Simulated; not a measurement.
# Angle-resolved view of the (100) face of fcc Ag (8-atom slab), part 2 of 2

How far below the vacuum do the levels of the (100) face of fcc Ag (8-atom slab) lie, and where along the normal do they sit? Spin–orbit coupling is left out of the bands unless a step names it.

From the literature, measured:
- Work function, bare Ag(001) substrate: 4.36 eV (photoemission secondary electron cut-off; sputtered and annealed single crystal in UHV). “Tunable Energy Level Alignment in the Multilayers of Carboxylic Acids on Silver”, 2022, arxiv:2204.02141.
- Work function, clean Ag(100) surface: 4.38 eV (synchrotron photoelectron spectroscopy, secondary electron cut-off; sputtered and annealed single crystal in UHV). “Robust Dipolar Layers between Organic Semiconductors and Silver for Energy-Level Alignment”, 2023, arxiv:2312.08233.
- Work function, clean Ag(100): 4.64 eV (photoelectric measurement; bulk silver surface, earlier work; Literature value quoted for comparison). Quoted in “Spatial inhomogeneity and temporal dynamics of a 2D electron gas in interaction with a 2D adatom gas”, 2016, arxiv:1610.05007.

DFT, PBEsol, plane-wave PAW, default files, scalar-relativistic.

So far, work function, upper face (eV): step 2 (relaxation) 4.38.

## (3) Layer-resolved bands, DOS and potential (continued)

A(k,E), top over k along the path and E. Zero: Fermi level.

Ten even steps from '_' (0.02 eV⁻¹) to '@' (4.77 eV⁻¹), each cell a mean:
```
..______________________________________..__________________
__..______________..__..______..____..::____________..______
____________________________________....____________________
______________....__________..______________________________
________________________..__..______....________________....
________________________..--..________..__________________::
____..__________________..::..____________________________::
________________________..::....__________________________..
______..____________________..______________________________
______________..________..____..________..______________..__
..____..__..______..__..____________________________________
##**::::::::--++==------::::....::::----::::----++==------::
%%@@%%====**%%####******########**##******++**######******##
--==%%@@%%**########++==----==++%%@@##++++****########++==--
::::::++##**++====++%%**++++++##==--++######**======**%%**++
..::--==++##**++**##%%@@@@@@%%++==--::--++##%%**++**##%%@@@@
::::==**##==----------======****++++++++**++==----------====
++++**##**++==----====--::::--++********++++++==----====--::
++++==....--======----------------====--::::--======--------
::..______....::::..........________________....::::........
____________..____..__________________________..____..______
______________....______________________________..__________
```
Columns: k along the path (Å⁻¹) from 0 to 6.14 (not evenly spaced); rows upwards: E (eV) from -7.7 to 2.76.

A(k,E), middle over k along the path and E. Zero: Fermi level.

Ten even steps from '0' (0.0 eV⁻¹) to '9' (7.7 eV⁻¹), each cell a mean:
```
000000000000000000001000000000
000000000001000000010000000010
100000000000000100110000000000
000000000000000000010000000000
000000000000101000000000000000
000000000000001000010000000000
000000000000121000000000000001
000000000000231000000000000002
000000000000001000000000000000
000000000000100100000000000011
000000000000000010001000000000
852222233223221112332222332232
577323565445555556545435654455
345765677743333356423567777433
122366554465444643676554544654
112346655798886543336776558988
123674333334667543235553333356
345775222222223565555532222222
666323444443223456664444444432
420001232122221000000012321222
000001000100000000000010001000
000000101000000000000001010000
```
Columns: k along the path (Å⁻¹) from 0 to 6.14 (not evenly spaced); rows upwards: E (eV) from -7.7 to 2.76.

Peaks of A(k,E) at the labelled points: for each region the eleven nearest the zero at most, each over 6 % of that point's highest, and the highest may be left out; weight and spread sum the levels within three half widths or 0.3 eV, so near peaks share levels. Peaks of the spectral function, the first 40 of 159 rows:

```
point  weight on  E (eV)  A (1/eV)  weight near the peak  rms spread of levels (eV)
(½,0)      total   -5.28     9.302                     4                       0.14
(½,0)      total   -4.62     8.611                     2                          0
(½,0)      total   -3.96      9.19                     2                          0
(½,0)      total   -3.64     10.26                     4                      0.126
(½,0)      total   -3.34     15.95                     8                      0.178
(½,0)      total   -3.14     14.23                    10                      0.197
(½,0)      total      -3     15.36                    12                      0.144
(½,0)      total   -2.78      28.8                    12                      0.148
(½,0)      total    -2.5     10.99                     8                      0.115
(½,0)      total    1.72     8.071                     2                          0
(½,0)      total    2.54     8.074                     2                          0
(½,0)        top   -5.28     2.364                 1.267                      0.136
(½,0)        top   -4.62     1.935                 0.443                          0
(½,0)        top   -3.96     2.686                 0.605                          0
(½,0)        top   -3.62     1.857                 0.928                      0.116
(½,0)        top   -3.32     5.151                 2.068                      0.101
(½,0)        top   -3.14     4.429                 2.786                      0.181
(½,0)        top      -3     3.381                  2.44                       0.15
(½,0)        top    -2.8     5.833                 2.718                      0.178
(½,0)        top    -2.5     4.481                     2                      0.146
(½,0)        top    1.72     1.266                 0.309                          0
(½,0)        top    2.54     2.552                 0.636                          0
(½,0)     middle   -5.94     5.558                 2.311                      0.138
(½,0)     middle   -5.76     4.094                 2.078                      0.136
(½,0)     middle   -5.28      3.51                 1.048                       0.12
(½,0)     middle   -4.62     3.082                 0.716                          0
(½,0)     middle   -3.96     3.261                 0.699                          0
(½,0)     middle   -3.64     4.749                 1.571                       0.12
(½,0)     middle   -3.36     4.095                 2.326                      0.186
(½,0)     middle   -2.98     6.226                 5.077                      0.126
(½,0)     middle   -2.76     13.26                 4.707                      0.098
(½,0)     middle    1.72     4.255                 1.063                          0
(½,0)     middle    2.54     1.678                 0.407                          0
    Γ      total      -4     15.43                     8                      0.126
    Γ      total   -3.74     19.51                    11                      0.165
    Γ      total    -3.6      17.8                     8                      0.118
    Γ      total   -3.42     10.44                     8                      0.173
    Γ      total   -3.22     19.81                    10                      0.165
    Γ      total   -2.94     19.66                    11                      0.174
    Γ      total   -2.78     12.08                     7                      0.102
```

The DOS has structure finer than the step of the table below, so its rows give means over 0.5 eV, whole bins alone (the curve runs from -9.68 to 5.22 eV). Peaks (eV: height): total -5.88: 21.8, -4.58: 29.2, -2.98: 28.8; Ag 4d -4.58: 28.0, -2.98: 28.1; Ag 5s -6.08: 2.76, -0.47: 1.59, 0.62: 1.38, 3.12: 1.31; Ag 5p* 1.12: 1.13, 1.82: 1.56, 3.12: 1.60, 4.72: 2.61.

* holds the states left over by the projection beside any projected weight of its own. DOS against E, zero at the Fermi level; means over each step; values in states/eV/cell:

```
E (eV)   total    Ag 4d   Ag 5s   Ag 5p*
  -8.5       0        0  1.2e-5        0
  -8.0  0.0691   1.5e-4  0.0687   3.1e-4
  -7.5   0.450  0.00552   0.441  0.00338
  -7.0   0.824   0.0518   0.763  0.00881
  -6.5    5.37     3.66    1.68   0.0268
  -6.0    19.5     16.8    2.56   0.0937
  -5.5    19.3     17.8    1.30    0.164
  -5.0    20.2     19.3   0.710    0.164
  -4.5    25.9     24.8   0.870    0.227
  -4.0    22.9     22.1   0.644    0.197
  -3.5    24.3     23.6   0.536    0.134
  -3.0    24.3     23.7   0.594   0.0685
  -2.5    4.18     3.38   0.758   0.0464
  -2.0    1.72    0.748   0.906   0.0699
  -1.5    2.00    0.676    1.18    0.148
  -1.0    1.79    0.475    1.12    0.203
  -0.5    2.24    0.466    1.35    0.418
   0.0    2.16    0.343    1.25    0.571
   0.5    2.25    0.295    1.25    0.714
   1.0    2.37    0.240    1.16    0.969
   1.5    2.05    0.163   0.930    0.959
   2.0    2.43    0.153   0.895     1.38
   2.5    1.95   0.0995   0.649     1.20
   3.0    2.57    0.130    1.01     1.43
   3.5    2.57    0.118    1.07     1.38
   4.0    2.38   0.0894   0.910     1.38
   4.5    3.32    0.125    1.09     2.10
```

This run's widths, added to any smearing of the DOS itself: Gaussian 0.1 eV, Lorentzian 0.2 eV plus 0.08 an eV of depth. Intensity against binding energy, zero at the Fermi level; values in % of the maximum within 13 eV:

```
binding energy (eV)  21.2 eV  100 eV  1486.7 eV  5950 eV
               -1.0     1.23    1.23       1.27     1.41
               -0.5     1.58    1.63       1.65     1.95
                0.0     2.79    3.45       3.22     5.36
                0.5     4.60    5.91       5.45     9.65
                1.0     5.66    6.77       6.42     9.98
                1.5     8.10    9.05       8.89     12.3
                2.0     12.7    13.3       13.4     16.1
                2.5     32.0    31.9       32.7     34.6
                3.0     90.3    88.1       91.3     91.8
                3.5     99.9    99.9      100.0    100.0
                4.0     96.8    95.8       97.4     97.9
                4.5     96.5    93.1       98.2     99.3
                5.0     82.4    78.2       84.5     86.2
                5.5     71.5    68.0       73.9     77.0
                6.0     56.1    51.9       59.3     64.2
                6.5     26.3    24.5       28.3     32.4
                7.0     10.5    10.2       11.3     13.8
                7.5     5.58    5.54       6.04     7.49
                8.0     3.56    3.49       3.80     4.49
                8.5     2.51    2.43       2.65     2.98
                9.0     1.89    1.82       1.97     2.18
                9.5     1.47    1.42       1.54     1.67
```

Maxima picked by a test of local sharpness, so broad peaks and shoulders can be missing; peaks within 0.45 eV of a curve's cut are left out. Valence peaks, by row:

```
photon energy (eV)  binding energy (eV)  height (% of the maximum within 13 eV)  main shell  its share (%)
              21.2                 4.45                                   96.71       Ag 4d          99.93
              21.2                 3.45                                     100       Ag 4d          99.95
               100                 3.45                                     100       Ag 4d          99.21
              1487                  4.5                                   98.34       Ag 4d          99.43
              1487                  3.5                                     100       Ag 4d          99.58
              5950                  4.5                                   99.49       Ag 4d          96.69
              5950                 3.55                                     100       Ag 4d          97.55
              5950                  0.5                                   9.713       Ag 5s          51.02
```

The planar mean, electrostatic potential oscillates, so the rows of the table below give means over windows of 1.99 Å about each position, cut where the curve ends. Its maxima inside the range that stand out by 2 % of the span (Å: eV): 7.7: -1.54, 9.7: -1.17, 11.7: -1.24, 13.6: -0.777, 15.6: -1.24, 17.6: -1.17, 19.6: -1.54. Its minima: 6.7: -10.3, 8.7: -10.4, 10.7: -10.4, 12.7: -10.4, 14.6: -10.4, 16.6: -10.4, 18.6: -10.4, 20.6: -10.3.

From the Fermi level. Table of planar mean, electrostatic potential by z; means over each step:

```
z (Å)  planar mean, electrostatic potential (eV)
 0.99                                       4.37
 2.98                                       4.37
 4.97                                       3.02
 6.96                                      -6.14
 8.95                                      -6.21
10.94                                      -6.20
12.93                                      -6.06
14.92                                      -6.19
16.91                                      -6.18
18.90                                      -6.32
20.89                                      -5.28
22.88                                       4.08
24.87                                       4.37
26.86                                       4.37
```

Shapes are the site's partial DOS without matrix elements, which overweights lines from ligand s bands. The intensity, Ag L-beta2 by emission energy less the core level's binding energy, zero at the Fermi level; read off at these points:

emission energy less the core level's binding energy (eV), intensity, Ag L-beta2 (% of the unpolarised maximum) and a bar:
```
   -9.500       11.1 #
   -9.250       12.3 #
   -9.000       13.7 #
   -8.750       15.4 ##
   -8.500       17.4 ###
   -8.250       19.8 ###
   -8.000       22.7 ####
   -7.750       26.1 ######
   -7.500       30.2 #######
   -7.250       35.1 #########
   -7.000       40.8 ##########
   -6.750       47.2 #############
   -6.500       54.2 ###############
   -6.250       61.5 #################
   -6.000       68.9 ####################
   -5.750       76.0 ######################
   -5.500       82.5 ########################
   -5.250       88.2 ##########################
   -5.000       92.9 ############################
   -4.750       96.6 #############################
   -4.500       98.9 ##############################
   -4.250       99.9 ##############################
   -4.175      100.0 ##############################
   -4.000       99.5 ##############################
   -3.750       97.3 #############################
   -3.500       93.6 ############################
   -3.250       88.1 ##########################
   -3.000       81.2 ########################
   -2.750       73.2 #####################
   -2.500       64.8 ##################
   -2.250       56.4 ################
   -2.000       48.7 #############
   -1.750       41.9 ###########
   -1.500       36.0 #########
   -1.250       31.1 #######
   -1.000       26.9 ######
   -0.750       23.5 #####
   -0.500       20.6 ####
   -0.250       18.1 ###
    0.000       16.1 ##
    0.250       14.3 ##
    0.500       12.7 #
    0.750       11.4 #
    1.000       10.3 
    1.250        9.3
```

Sums over each group's atoms; left-over states aren't shared out by site. Site centres, by row:

```
       group  element  shell  occupied states  centre of occupied part (eV)  centre up to the window's top (eV)
     layer 1       Ag     5s            1.028                        -3.165                             -0.8014
     layer 1       Ag     4d            9.888                        -4.097                              -4.045
     layer 2       Ag     5s            0.986                        -4.317                              -1.745
     layer 2       Ag     4d            9.852                        -4.452                              -4.384
     layer 3       Ag     5s            1.001                         -4.21                              -1.689
     layer 3       Ag     4d            9.848                        -4.419                              -4.348
      middle       Ag     5s            2.012                        -4.152                              -1.574
      middle       Ag     4d             19.7                        -4.402                              -4.329
other layers       Ag     5s            3.015                        -3.889                              -1.389
other layers       Ag     4d            29.59                        -4.322                              -4.259
```

Recipe: projected DOS times atomic cross section and asymmetry factor (unpolarised light, 60° from the beam), occupied states only, Fermi edge at 20 K, a Lorentzian width of 0.2 eV growing by 0.08 eV per eV of binding energy, and a resolution of 0.1 eV. Each atom is damped by exp[−depth/(λ cos θ)], θ = 45° from the normal, λ from the universal curve. Curves are cut 10 eV under the photon energy, above any shell that the free atom's threshold puts out of reach, or at the lower edge of the window: 9.7 eV at 21.2 eV, 9.7 eV at 100 eV, 9.7 eV at 1486.7 eV and 9.7 eV at 5950 eV. A star in tables and legends marks shells that hold the states left over by the projection (1.1 % of the filled ones), a stand-in for orbitals that the files don't project on. Matrix elements of the solid and inelastic losses aren't modelled, nor non-dipole terms, which matter above 3 keV.

How the area divides among the shells (%):

```
shell  21.2 eV  100 eV  1486.7 eV  5950 eV
Ag 5s      0.1     2.7        1.4      7.8
Ag 4d     99.9    97.2       98.6     92.0
```

Cross sections used, in Mb an electron:

```
shell  21.2 eV  100 eV  1486.7 eV  5950 eV
Ag 5s    0.011   0.015     2.7e-4   1.9e-5
Ag 4d      1.9   0.054     0.0021   2.5e-5
```

Regions along c: top from 17.7 to 24.6 Å, middle from 10.7 to 16.6 Å.

States with weight above 0.08 nearest the zero at (½,0) of the zone, within the window kept, -7.8 to 2.8 eV (levels that the program groups as degenerate share a row):

```
E (eV)  weight, total  weight, top  weight, middle
 -3.31           2.00         0.70            0.39
 -3.14           2.00         0.72            0.37
 -3.00           2.00         0.36            0.93
 -2.84           2.00         0.36            0.97
 -2.79           2.00         1.00            0.00
 -2.75           2.00         0.00            0.81
 -2.74           2.00         0.00            2.00
 -2.50           2.00         1.00            0.00
  1.72           2.00         0.31            1.06
  2.54           2.00         0.64            0.41
```

States with weight above 0.08 nearest the zero at (0,½) of the zone, within the window kept, -7.8 to 2.8 eV (levels that the program groups as degenerate share a row):

```
E (eV)  weight, total  weight, top  weight, middle
 -3.58           2.00         0.33            0.90
 -3.41           2.00         0.69            0.48
 -3.29           2.00         0.58            0.75
 -3.04           2.00         0.74            0.31
 -3.03           2.00         0.40            0.83
 -2.93           2.00         0.42            0.85
 -0.61           2.00         0.19            1.27
 -0.57           2.00         0.20            1.09
 -0.51           2.00         0.68            0.47
  0.06           2.00         0.93            0.08
```

States with weight above 0.08 nearest the zero at (½,½) of the zone, within the window kept, -7.8 to 2.8 eV (levels that the program groups as degenerate share a row):

```
E (eV)  weight, total  weight, top  weight, middle
 -3.58           2.00         0.33            0.90
 -3.41           2.00         0.69            0.48
 -3.29           2.00         0.58            0.75
 -3.04           2.00         0.74            0.31
 -3.03           2.00         0.40            0.83
 -2.93           2.00         0.42            0.85
 -0.61           2.00         0.19            1.27
 -0.57           2.00         0.20            1.09
 -0.51           2.00         0.68            0.47
  0.06           2.00         0.93            0.08
```

The largest force component on a free atom is 0.015 eV/Å, so the atoms are at rest for these settings too. At the Fermi level the DOS is 2.26 states/eV a cell.

## (4) Summary of results

* work function: 4.37 eV
* Ag 4d centre of the filled part above −10 eV, from the plotted curve, middle: -4.40 eV
* Ag 4d centre of the filled part above −10 eV, from the plotted curve, layer 1: -4.10 eV
* Ag 4d centre of the filled part above −10 eV, from the plotted curve, layer 3: -4.42 eV

In words: The Fermi level of the (100) face of fcc Ag (8-atom slab) lies 4.37 eV below the vacuum. Only the strongest levels a point were stored, too few to count surface states. At 21.2 eV the valence spectrum has its highest listed peaks within 9.25 eV at 3.5 eV (Ag 4d) and 4.5 eV (Ag 4d). At 1486.7 eV the valence spectrum has its highest listed peaks within 9.25 eV at 3.5 eV (Ag 4d) and 4.5 eV (Ag 4d). The shell named is the one with most of the intensity, cross sections included, not always the one with most states there. Against experiment, the work function is 4.37 eV here and 4.36 eV measured (“Tunable Energy Level Alignment in the Multilayers of Carboxylic Acids on Silver”, 2022, arxiv:2204.02141), alike to 0.05 eV. Papers on this face give 4.36 to 4.64 eV, so a single measurement carries that much doubt. Small or evenly spaced maxima in the DOS and spectra can be ripples of the k-mesh or the slab's few quantum-well levels. Spin–orbit coupling is left out, which matters for the heavy atoms here. The slab's own atoms span 14.0 Å, so bulk bands appear as a few quantum-well levels, and states of the two faces can mix.

What the underlying runs cost (PBEsol, Ag, 8 atoms, cutoff 420 eV), all on 4 threads of Arm Neoverse V1, shared host:

| run | k-mesh | wall time |
| --- | --- | --- |
| relaxation of atoms | 14×14×1 | 28 s |
| SCF, states at listed k-points, fields at the nuclei and DOS | 18×18×1 | 29 s |

[Logs are printed without paths, hosts, clocks, repeated set-up lines and the standing remarks that a program may print on its own settings, such as how far it seeks lower states.]

[Hosts, paths, dates, database ids (printed as entryN), source tags and the programs' standing remarks are cut or masked in the printed files.]

[Maps of the electrostatic potential energy from the program leave out the sawtooth potential of an applied field or a dipole correction, so their vacuum need not be flat; work functions include it.]
